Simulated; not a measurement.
# Calculated records

**InP (P6_3mc): relaxing the cell for a phonon run**

Symmetry: P6_3mc, No. 186, hexagonal system. Conventional cell: a = 4.111 Å, b = 4.111 Å, c = 6.754 Å, α = 90.00°, β = 90.00°, γ = 120.00°. In has 4 P at 2.52 to 2.53 Å nearest. Nearest to P lie 4 In at 2.52 to 2.53 Å. Farther neighbours are not listed.

```
method                                       : DFT LDA, scalar-relativistic, plane waves, PAW; PAW set soft_1
program                                      : unnamed code
settings of one run                          : cutoff 420 eV, 18×18×12 k-mesh, fixed occupations, PAW set soft 1
cost                                         : 4 runs, 27 s in all on 8 threads of Arm Neoverse V2, shared host (the runs of this entry)
notes                                        : The PAW files were made for PBE and serve the other functionals too.
space group after relaxation (within 0.01 Å) : P6_3mc
lattice constant a                           : 4.111 Å
lattice constant b                           : 4.111 Å
lattice constant c                           : 6.754 Å
volume per atom                              : 24.7 Å³
gap on the k-mesh                            : 0.640 eV
```

The largest force component left is 0.32 meV/Å and the pressure is 0.001 GPa, within the tolerances set. The cell now holds 24.71 Å³/atom. The relaxation keeps the symmetry of its start, so it says nothing on stability against lower symmetry.

[Logs are printed without paths, hosts, clocks, repeated set-up lines and the standing remarks that a program may print on its own settings, such as how far it seeks lower states.]

[Hosts, paths, dates, database ids (printed as entryN), source tags and the programs' standing remarks are cut or masked in the printed files.]
